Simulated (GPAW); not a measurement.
## A GW run on Ga2O3 (C2/m) in GPAW, with inputs changed

What do changed inputs do to GW on Ga2O3 (C2/m)?

Main program and level: GPAW 26.7.0; PBE and many-body steps on it, plane waves.

Most raw output is cut from this account.

## Step 1: Set-up

The structure is monoclinic, space group C2/m (No. 12). Conventional cell: a = 12.214 Å, b = 3.037 Å, c = 5.798 Å, α = 90.00°, β = 103.83°, γ = 90.00°. Nearest to Ga lie 4 O at 1.83 to 1.86 Å. Nearest to Ga lie 6 O at 1.94 to 2.07 Å. Nearest to O lie 3 Ga at 1.83 to 1.94 Å. Nearest to O lie 4 Ga at 1.86 to 2.07 Å. Nearest to O lie 3 Ga at 1.83 to 1.94 Å. Farther neighbours and most contacts between anions are not listed.

Coordinates:

```
Ga O
1.0
     6.10700   -1.51855    0.00000
     6.10700    1.51855    0.00000
    -1.38599    0.00000    5.63001
Ga O
4 6
Cartesian
  0.0041 0.0000 4.4736
  10.8240 0.0000 1.1564
  7.6096 0.0000 1.7679
  3.2184 0.0000 3.8621
  1.8570 0.0000 0.6182
  8.9710 0.0000 5.0118
  1.3361 0.0000 3.1708
  9.4919 0.0000 2.4592
  5.7013 0.0000 1.4447
  5.1267 0.0000 4.1853
```

The cell and positions come from the Crystallography Open Database and are kept as given unless a step says otherwise.

## Step 2: Base

This step: GPAW 26.7.0; G0W0 on PBE, plane waves, PAW.

G0W0 replaces the xc potential by the self-energy, built once from these orbitals. Only a window of levels is corrected, while the sums run over the empty bands that the input names.

Contents of run.py:

```python
import json
import numpy as np
from gpaw.mpi import world
from gpaw.response.g0w0 import G0W0

gw = G0W0('full.gpw',
    filename='gw',
    kpts=[0, 23],
    bands=(22, 26),
    ecut=39,
    nbands=57,
    integrate_gamma='WS',
    ppa=True)
gw.calculate()
res = {mode: {k: v for k, v in r.items() if k != 'sigma_eskwn'}
       for mode, r in gw.all_results.items()}

if world.rank == 0:
    with open('result.json', 'w') as f:
        json.dump(res, f, default=lambda x: x.tolist())
```

Command:

```bash
$ mpirun -n 4 gpaw python run.py
```

The job ended after 3.5 min (4 MPI ranks of Arm Neoverse V2, shared host; peak memory 2.9 GiB).

Numbers from this step:

```yaml
g0w0_gap_on_the_points_computed: 4.666 eV
least_direct_g0w0_gap_on_the_computed_points: 4.678 eV
z_at_the_valence_top: 0.7902
z_at_the_conduction_bottom: 0.8513
starting_gap_on_the_mesh: 2.431 eV
k_of_the_valence_top: 0.5, 0.5, 0.5
k_of_the_conduction_bottom: 0, 0, 0
```

The gap on the mesh goes from 2.43 eV to 4.67 eV, a correction of +2.24 eV.

## Step 3: Fit frequency of the plasmon pole

run.py: that of step 2 with these lines changed.

```diff
@@ -9,6 +9,7 @@
     bands=(22, 26),
-    ecut=39,
-    nbands=57,
+    ecut=52,
+    nbands=88,
     integrate_gamma='WS',
-    ppa=True)
+    ppa=True,
+    E0=5.0)
 gw.calculate()
```

Command:

```bash
$ mpirun -n 4 gpaw python run.py
```

It took 5.4 min on 4 MPI ranks; peak memory 2.9 GiB.

Numbers from this step:

```yaml
g0w0_gap_on_the_points_computed: 4.360 eV
least_direct_g0w0_gap_on_the_computed_points: 4.374 eV
z_at_the_valence_top: 0.7589
z_at_the_conduction_bottom: 0.8263
starting_gap_on_the_mesh: 2.431 eV
k_of_the_valence_top: 0.5, 0.5, 0.5
k_of_the_conduction_bottom: 0, 0, 0
```

Against G0W0 in GPAW (4×4×4 mesh, 57 bands, screening to 39 eV, Godby-Needs plasmon pole), the gap moves by −0.307 eV.

## Step 4: No empty band in the sums

run.py: that of step 3 with these lines changed.

```diff
@@ -10,6 +10,5 @@
     ecut=52,
-    nbands=88,
+    nbands=24,
     integrate_gamma='WS',
-    ppa=True,
-    E0=5.0)
+    ppa=True)
 gw.calculate()
```

Command:

```bash
$ mpirun -n 4 gpaw python run.py
```

It took 33 s on 4 MPI ranks; peak memory 2.9 GiB.

The run ended normally, though the input holds a fault or crude settings.

The fault put into this input: no empty band in the sums.

## Step 5: The runs together

Times are wall times on 4 MPI ranks of Arm Neoverse V2, shared host, good to a factor of about two.

```
                              run   mesh  bands  screening cutoff (eV)  DFT gap (eV)  gap on the mesh (eV)  direct (eV)     time
                             base  4×4×4     57                     39         2.431                 4.666        4.678  3.5 min
fit frequency of the plasmon pole  4×4×4     88                     52         2.431                 4.360        4.374  5.4 min
```

## Step 6: Outcome

```yaml
base: 4.666 eV
fit_frequency_of_the_plasmon_pole: 4.360 eV
known_limits: not at the basis limit; no spin-orbit coupling
```

Fit frequency of the plasmon pole: −0.307 eV against base (keys changed: ecut_chi, nbands and E0; the shift is their joint effect). Bands and cutoff are finite, so the gap is not at the basis limit. The miss can reach some tenths of an eV and take either sign; the mesh is an error of its own. These stock PAW sets were not made for GW; the filled d or f shell of Ga lies in the frozen core, which bears on start and correction. In the G0W0 runs levels were corrected at 2 k points alone, so a gap called «on the mesh» is the least over those, and an edge elsewhere would be missed. The many-body steps are scalar-relativistic: spin-orbit coupling is not in them.

[Paths, hosts, dates, memory and timing lines, banners, echoed tables and standing remarks are left out of the program output.]

[Logs are printed without paths, hosts, clocks, repeated set-up lines and the standing remarks that a program may print on its own settings, such as how far it seeks lower states.]

[Runs of the session that timed out or met a known fault of the program may be left out.]

[Hosts, paths, dates, database ids (printed as entryN), source tags and the programs' standing remarks are cut or masked in the printed files.]
